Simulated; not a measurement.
# TiO2 (model structure) sheet: optical absorption, part 2 of 2

A sheet has no bulk dielectric constant, so the results for TiO2 (model structure) are given per area. The structure is a model built here, which may or may not match a known phase.

DFT, PBE, plane-wave PAW, default files, scalar-relativistic, independent-particle optical response without local fields.

So far: The structure; Relaxation.

## 3. Ground state and bands

The self-consistent density comes first; it also tells whether there is a gap, which decides the occupations and the need for a Drude term.

This step: DFT, PBE, plane-wave PAW, default files, scalar-relativistic, ground state.

The cell differs from the one that the last finished run ended in (c 28.414 → 16.930 Å).

File input.yaml:

```yaml
crystal:
  lattice:
    - [2.9891944467, 0.0, 0.0]
    - [-1.4945972233, 2.5887183277, 0.0]
    - [0.0, 0.0, 16.93]
  atoms:
    - { symbol: Ti, position: [0.0, 0.0, 0.5] }
    - { symbol: O, position: [0.3333333333, 0.6666666667, 0.44299685] }
    - { symbol: O, position: [0.6666666667, 0.3333333333, 0.55700315] }
kpoints:
  mp_grid: { grid: [10, 10, 1] }
  band_path:
    path:
      - [0.0, 0.0, 0.0]
      - [0.5, 0.0, 0.0]
      - [0.33333333, 0.33333333, 0.0]
      - [0.0, 0.0, 0.0]
    npoints: 20
scf:
  occupations: { method: fermi_dirac, width: 0.05 }
  n_extra_bands: 7
hamiltonian:
  xc: pbe
  pseudopotentials: { kind: paw }
output:
  forces: true
  stress: true
  populations: true
  write_bands: true
```

Started as:

```sh
$ dft run input.yaml --threads 4 --pin off --max-ram 8192MiB --backend cpu --events-out ev --progress --plain --runs-dir out
```

Numbers of over 12 decimals in the logs are rounded to 6 here.

Log:

```text
[...]
Crystal: 3 atoms, lattice volume = 131.007 Å³
Basis set: ecut = 420 eV, 2481 PW (Γ), exchange–correlation on 40×40×240 points (8 copies of the dense FFT grid, shifted against one another)
Bands: 19, of which v1, the nominal top of the filled ones, is band 12 counted from 1 (11 counted from 0)
Symmetry: 12 space group operations
[...]
k-points: 14 of 100
[...]
SCF iter   1: F=—  HF=-3638.318281 eV  |F-HF|=—  |Δ(HF+E_count)|=         —  Δρ=2.82e-3  dr2=4.05e-3  ethr=1.77e-3  ⟨swp⟩=7.5  Hψ=1578  notcnv=0
[...]
SCF iter   7: F=-3638.318378 eV  HF=-3638.318378 eV  |F-HF|=5.14e-8  |Δ(HF+E_count)|=   7.52e-7  Δρ=3.98e-6  dr2=6.78e-9  ethr=4.17e-10  ⟨swp⟩=13.3  Hψ=1553  notcnv=0
SCF 1 converged in 7 iterations: F = -3638.318378 eV  dr2 = 6.78e-9
[...]
NSCF: frozen V_eff on 61 k-points
SCF converged after 7 iterations
Free energy (F): -3638.318378 eV
[...]
Internal energy: -3638.318378 eV  (E = F + TS)
E sigma→0 (E₀):  -3638.318378 eV
Fermi energy:    -2.904015 eV
[...]
--- Forces (eV/Å), atoms counted from 1 ---
  atom   1  Ti    -0.00000000     0.00000000     0.00000000
  atom   2  O      0.00000000     0.00000000     0.00277907
  atom   3  O      0.00000000    -0.00000000    -0.00277907
  max |Σ_I F_I| component: 1.85e-17 eV/Å
--- Stress (GPa, compression-positive) ---
        0.004632      -0.000000       0.000000
       -0.000000       0.004632       0.000000
        0.000000       0.000000      -0.008024
  P = ⅓ Tr σ = 0.0004 GPa (0.004 kbar)
--- Band table (eV; the first three rows and the last of 14) ---
  k-point 0: bands = [... 8 lower, -7.9147, -4.9425, -4.4783, -4.4783, -1.5876, -1.5876, 0.1181, 2.5944, ... 3 higher]
  k-point 1: bands = [... 8 lower, -7.7941, -4.9962, -4.7129, -4.6927, -1.4538, -1.3569, 0.0785, 2.2568, ... 3 higher]
  k-point 2: bands = [... 8 lower, -7.4398, -5.9538, -5.1105, -4.3959, -1.2621, -0.9187, -0.0584, 1.7529, ... 3 higher]
  k-point 13: bands = [... 8 lower, -6.9458, -5.8510, -5.7724, -5.2222, -1.3335, -0.3766, -0.3003, 1.9716, ... 3 higher]
--- Löwdin populations: 3 sites ---
  site symbol       q [e]
     0     Ti     10.6509
     1      O      6.6271
     2      O      6.6271
  spilling = 0.003952 (of n_electrons = 24.000000)
```

Run time: 0.85 s. Hardware: 4 threads of Intel Xeon 6975P-C (Granite Rapids), shared host; peak memory 0.46 GiB; 2.8 s of CPU time.

Read-outs, printed or worked out from the files:

| Property | Result |
| --- | --- |
| free energy | -3638.3184 eV |
| Fermi energy | -2.904 eV |
| gap by band count | 2.720 eV |
| electrons | 24 |
| symmetry operations | 12 |
| gap on the k-mesh | 2.720 eV |
| gap on the path | 2.706 eV |
| least direct gap on the path | 2.891 eV |

There is a gap, 2.71 eV on the path, so no carriers' term is needed.

The electronic bands at the labelled points (eV, zero at the Fermi level; v1 is the highest filled band, c1 the lowest empty one):

```tsv
point	v4	v3	v2	v1	c1	c2	c3	c4
Γ	-5.01	-2.04	-1.57	-1.57	1.32	1.32	3.02	5.50
halfway	-4.38	-3.42	-2.39	-1.44	1.71	2.17	2.74	4.53
M	-3.94	-3.08	-2.60	-2.04	1.56	2.35	2.42	4.93
halfway	-3.39	-3.33	-2.88	-2.14	1.63	2.43	2.50	4.93
K	-4.16	-2.83	-2.83	-2.46	1.53	2.59	2.59	4.89
halfway	-4.23	-3.30	-2.89	-1.41	2.01	2.14	2.62	4.67
Γ	-5.01	-2.04	-1.57	-1.57	1.32	1.32	3.02	5.50
```

## 4. Spectrum

The spectrum is a sum over vertical transitions between filled and empty bands at the fixed density, so many empty bands are needed.

This step: DFT, PBE, plane-wave PAW, default files, scalar-relativistic, independent-particle optical response without local fields.

input.yaml, the sections that differ from step 3:

```yaml
kpoints:
  mp_grid: { grid: [10, 10, 1] }
scf:
  occupations: { method: fixed }
output:
  optics:
    e_range: [0, 20]
    de: 0.05
    sigma: 0.1
    nscf_kmesh: { grid: [18, 18, 1] }
    bands: { spectra_wanted_up_to: 20 }
# crystal, hamiltonian: as in step 3
```

Log:

```text
[...]
Crystal: 3 atoms, lattice volume = 131.007 Å³
Basis set: ecut = 420 eV, 2481 PW (Γ)
Bands: 16, of which v1, the nominal top of the filled ones, is band 12 counted from 1 (11 counted from 0)
Symmetry: 12 space group operations
[...]
k-points: 14 of 100
[...]
SCF iter   1: F=—  HF=-3638.318683 eV  |F-HF|=—  |Δ(HF+E_count)|=         —  Δρ=2.81e-3  dr2=4.10e-3  ethr=1.77e-3  ⟨swp⟩=4.5  Hψ=1118  notcnv=0  defer=17
[...]
SCF iter  10: F=-3638.318367 eV  HF=-3638.318367 eV  |F-HF|=0.00e0  |Δ(HF+E_count)|=  5.46e-12  Δρ=1.22e-8  dr2=2.11e-13  ethr=1.00e-12  ⟨swp⟩=6.4  Hψ=818  notcnv=0
SCF 1 converged in 10 iterations: F = -3638.318367 eV  dr2 = 2.11e-13
[...]
output.optics: what the bands over the 47 summed would add to eps1, eps2 and the energy-loss function is held between a lower and an upper bound (8 Lanczos steps). eps1, eps2 and their loss function (loss_summed_bands) are given on every row as the summed bands alone make them. Along an axis, on a row where the two bounds hold the loss function to about 1 % of the greater of itself and 0.5 % of |1/eps|, its cell (loss_completed) is given, with the completed eps1 and eps2 that it is formed of (a cell that is left empty reads nan in the table and null in the record). The two bounds hold it so along every axis on all 401 rows up to 20.000 eV. [rest of the remark cut]
SCF converged after 10 iterations
Free energy (F): -3638.318367 eV
[...]
Internal energy: -3638.318367 eV  (E = F + TS)
E sigma→0 (E₀):  -3638.318367 eV
Fermi energy:    -4.308083 eV
[...]
--- Band table (eV; the first three rows and the last of 14) ---
  k-point 0: bands = [... 8 lower, -7.9148, -4.9426, -4.4783, -4.4783, -1.5877, -1.5877, 0.1181, 2.5943]
  k-point 1: bands = [... 8 lower, -7.7941, -4.9963, -4.7130, -4.6927, -1.4539, -1.3570, 0.0785, 2.2568]
  k-point 2: bands = [... 8 lower, -7.4399, -5.9539, -5.1106, -4.3959, -1.2621, -0.9188, -0.0584, 1.7528]
  k-point 13: bands = [... 8 lower, -6.9458, -5.8511, -5.7725, -5.2223, -1.3335, -0.3766, -0.3004, 1.9715]
```

Run time: 5.9 s. Hardware: 4 threads; peak memory 0.84 GiB.

This step gave:

```
static polarisability along x                         : 2.303 Å
onset (0.5 % absorbance, or the direct gap if higher) : 2.891 eV
strongest absorbance peak                             : 7.161 eV
peak absorbance                                       : 18.14 %
least direct gap on the mesh                          : 2.891 eV
bands summed                                          : 47
spectra valid up to                                   : 26.44 eV
program's estimate of the k-sum error in Im epsilon   : 0.08 %
electrons in the f-sum                                : 13.23
```

The absorbance of the free sheet, E ∥ x or y has structure finer than the step of the table below, so its rows give means over 1 eV, whole bins alone (the curve runs from 0 to 20 eV). Peaks (eV: height): 3.7: 7.12, 4.4: 12.9, 5.5: 9.51, 6.0: 16.6, 7.2: 18.1, 8.0: 15.8, 9.8: 8.30.

The absorbance of the free sheet, E ∥ x or y by photon energy; means over each step:

```tsv
photon energy (eV)	absorbance of the free sheet, E ∥ x or y (%)
2	0
3	2.72
4	7.43
5	7.28
6	10.3
7	14.7
8	8.67
9	4.28
10	3.46
11	1.17
12	1.11
13	1.74
14	2.66
15	3.53
16	4.43
17	4.59
18	5.51
19	5.42
```

The Im polarisability per area, E ∥ x or y has structure finer than the step of the table below, so its rows give means over 1 eV, whole bins alone (the curve runs from 0 to 20 eV). Peaks (eV: height): 3.6: 3.29, 4.4: 5.30, 5.5: 3.01, 6.0: 5.21, 7.2: 4.93, 8.0: 3.75, 9.8: 1.46.

The Im polarisability per area, E ∥ x or y by photon energy; means over each step:

```tsv
photon energy (eV)	Im polarisability per area, E ∥ x or y (Å)
2	0
3	1.39
4	3.16
5	2.50
6	3.06
7	3.94
8	1.93
9	0.788
10	0.583
11	0.169
12	0.146
13	0.214
14	0.307
15	0.383
16	0.456
17	0.445
18	0.509
19	0.474
```

Re polarisability per area, E ∥ x or y against photon energy:

```tsv
photon energy (eV)	Re polarisability per area, E ∥ x or y (Å)
0.0	2.30
0.5	2.33
1.0	2.40
1.5	2.54
2.0	2.80
2.5	3.36
3.0	4.57
3.5	3.32
4.0	2.87
4.5	0.302
5.0	1.18
5.5	1.33
6.0	3.42
6.5	0.626
7.0	-0.00947
7.5	-2.11
8.0	-2.37
8.5	-1.43
9.0	-1.41
9.5	-0.742
10.0	-1.29
10.5	-0.786
11.0	-0.578
11.5	-0.406
12.0	-0.274
12.5	-0.150
13.0	-0.0612
13.5	0.00337
14.0	0.0230
14.5	0.0478
15.0	0.0562
15.5	0.0435
16.0	-0.0138
16.5	6.7e-4
17.0	-0.0141
17.5	0.0206
18.0	1.3e-4
18.5	-0.0741
19.0	-0.110
19.5	-0.0134
20.0	-0.217
```

## 5. Static response with local fields

A static field by perturbation theory: the induced potential is included, and the Born charges come with it.

This step: DFT, PBE, plane-wave PAW, default files, scalar-relativistic, static field response by perturbation theory with local fields.

input.yaml, the sections that differ from step 4:

```yaml
crystal:
  lattice:
    - [2.9891944467, 0.0, 0.0]
    - [-1.4945972233, 2.5887183277, 0.0]
    - [0.0, 0.0, 16.93]
  atoms:
    - { symbol: Ti, position: [0.0, 0.0, 0.5] }
    - { symbol: O, position: [0.3333333333, 0.6666666667, 0.44299685] }
    - { symbol: O, position: [0.6666666667, 0.3333333333, 0.55700315] }
  periodic: [true, true, false]
dielectric: {}
# kpoints, scf, hamiltonian: as in step 4
# output: removed
```

Log:

```text
[...]
Warning: crystal.symmetry: narrowed to the stabiliser of the run's FFT grids — unitary ops 12 → 6. A dielectric: run reduces its k-points by its symmetry operations and, unless it solves one direction alone, fills in the field directions that it does not solve by them, which is exact only for operations that map its FFT grids onto themselves: under any other, a row that it fills in would bear another direction's share of the grids' error, or an atom's Born charges a like atom's. Excluded: 6 operations. The run can therefore solve more perturbations, solve them on more k-points, or both, and cost more. [rest of the remark cut]
[...]
Crystal: 3 atoms, lattice volume = 214.040 Å³
Basis set: ecut = 420 eV, 4053 PW (Γ), exchange–correlation on 40×40×384 points (8 copies of the dense FFT grid, shifted against one another)
Bands: 16, of which v1, the nominal top of the filled ones, is band 12 counted from 1 (11 counted from 0)
Symmetry: 12 space group operations
k-points: 31 of 100 (irreducible under 2 space group operations, time reversal used)
[...]
SCF iter   1: F=—  HF=-3638.318516 eV  |F-HF|=—  |Δ(HF+E_count)|=         —  Δρ=2.21e-3  dr2=3.96e-3  ethr=1.77e-3  ⟨swp⟩=6.4  Hψ=3051  notcnv=0  defer=45
[...]
SCF iter   9: F=-3638.318340 eV  HF=-3638.318340 eV  |F-HF|=1.32e-11  |Δ(HF+E_count)|=  6.86e-10  Δρ=1.51e-7  dr2=2.35e-11  ethr=1.00e-12  ⟨swp⟩=9.8  Hψ=2853  notcnv=0
SCF 1 converged in 9 iterations: F = -3638.318340 eV  dr2 = 2.35e-11
[...]
DFPT response loops at Γ: preconditioner auto → none (the input reference at scf.mixing.eps_inf says where Resta's filter doesn't serve); β = 0.50; Broyden in place of MSR1
── the response to a field inside a basis, on 10×10×1 k-points: an SCF that follows is theirs, and a resumed run solves both again ──
Bands: 13, of which v1, the nominal top of the filled ones, is band 12 counted from 1 (11 counted from 0)
k-points: 30 of 100 (irreducible under 2 space group operations, time reversal used)
[...]
Eigensolver: Dense (30 Hₖ)
SCF iter   1: F=—  HF=-3638.319156 eV  |F-HF|=—  |Δ(HF+E_count)|=         —  Δρ=1.81e-4  dr2=1.38e-5  ethr=1.00e-1
[...]
SCF iter   5: F=-3638.319158 eV  HF=-3638.319158 eV  |F-HF|=3.82e-9  |Δ(HF+E_count)|=   6.32e-8  Δρ=2.69e-6  dr2=3.95e-9  ethr=4.89e-10
SCF 1 converged in 5 iterations: F = -3638.319158 eV  dr2 = 3.95e-9
[...]
SCF converged after 9 iterations
Free energy (F): -3638.318340 eV
[...]
Internal energy: -3638.318340 eV  (E = F + TS)
E sigma→0 (E₀):  -3638.318340 eV
Fermi energy:    -8.301394 eV
[...]
--- Band table (eV; the first three rows and the last of 31) ---
  k-point 0: bands = [... 8 lower, -11.9081, -8.9359, -8.4717, -8.4717, -5.5810, -5.5810, -3.8752, -1.3990]
  k-point 1: bands = [... 8 lower, -11.7875, -8.9895, -8.7064, -8.6861, -5.4472, -5.3503, -3.9149, -1.7366]
  k-point 2: bands = [... 8 lower, -11.4332, -9.9472, -9.1039, -8.3892, -5.2555, -4.9121, -4.0518, -2.2406]
  k-point 30: bands = [... 8 lower, -10.6953, -10.0583, -9.9223, -8.8344, -5.1162, -4.4922, -4.3897, -2.0533]
--- Dielectric response (ions clamped): 3 representative field directions + reference, inside a basis on a mesh of 100 k-points (Σ response iterations 15) ---
  ε∞ (high-frequency dielectric tensor):
        2.028969    -0.000000    -0.000000
        0.000000     2.028969     0.000000
       -0.000000     0.000000     1.108804
  α∞ (the layer's polarisability for a field applied outside it; Å, Gaussian; ε∞ is over the cell's 27.660 Å):
        2.264898    -0.000000    -0.000000
        0.000000     2.264898     0.000000
       -0.000000     0.000000     0.239491
  Born effective charges Z* (e; rows j = field, columns β = displacement):
    site 0:
         7.03029    0.00000   -0.00000
        -0.00000    7.03029    0.00000
        -0.00000    0.00000    0.69787
    site 1:
        -3.51514   -0.00000    0.00000
         0.00000   -3.51514   -0.00000
         0.00000   -0.00000   -0.34894
    site 2:
        -3.51514   -0.00000    0.00000
         0.00000   -3.51514   -0.00000
         0.00000   -0.00000   -0.34894
  Z* charge neutrality: 3.313e-3 e pre-enforcement
  solved inside a basis spanned on kpoints, on 10×10×1 k-points, its susceptibility summed on 14×14×1: ε∞ is read to err by 4.9e-3, Z* by 2.8e-2 e (field_mesh: kpoints solves on kpoints); Z* is corrected for what the basis lacks
```

Elapsed: 10 s, on 4 threads; peak memory 0.91 GiB; 37 s of CPU time.

Numbers from this step:

| Property | Result |
| --- | --- |
| static polarisability along x | 2.265 Å |

Polarisability per area with local fields (Å):

```
2.26 0.00 0.00
0.00 2.26 0.00
0.00 0.00 0.24
```

Diagonal elements. Born, by row:

```tsv
atom	Z*xx (e)	Z*yy (e)	Z*zz (e)
Ti1	7.03	7.03	0.698
O2	-3.515	-3.515	-0.349
O3	-3.515	-3.515	-0.349
```

The principal values of the polarisability per area with local fields are 0.24, 2.26 and 2.26 Å.

## 6. Results

```
gap on the path                                                   : 2.71 eV
least direct gap on the path                                      : 2.89 eV
static polarisability along x                                     : 2.30 Å
onset (0.5 % absorbance, or the direct gap if higher)             : 2.89 eV
strongest absorbance peak                                         : 7.16 eV
peak absorbance                                                   : 18.1 %
static polarisability along x (static response with local fields) : 2.26 Å
```

In words: At this level (PBE, independent particles) the TiO2 sheet has a static in-plane polarisability of 2.30 Å (2.26 Å with local fields) and absorbs 0.0 % of green light at normal incidence. The gap is indirect (2.71 eV), so absorption without phonons can begin only at the direct gap of 2.89 eV. Lines 0.1 eV wide carry a tail of absorption under the direct gap, past the threshold already at 2.82 eV. In the base run the highest peak of the absorbance is 18.1 % of normally incident light, at 7.16 eV (E ∥ x, up to 20 eV). With local fields and the functional's kernel the static response is 2.26 against 2.30 for independent particles (-2 %). In the base spectrum excitons and phonon-assisted transitions are missing, and so are local fields; PBE gaps are as a rule too small, which pulls the onset down and the polarisability up. In the base run ε includes the program's bounded estimate of what the bands above those summed add. In the base run the cell is 16.9 Å high, and the in-plane polarisability is (ε − 1) times that height over 4π; a run in another cell uses its own height.

[Logs are printed without paths, hosts, clocks, repeated set-up lines and the standing remarks that a program may print on its own settings, such as how far it seeks lower states.]

[Hosts, paths, dates, database ids (printed as entryN), source tags and the programs' standing remarks are cut or masked in the printed files.]
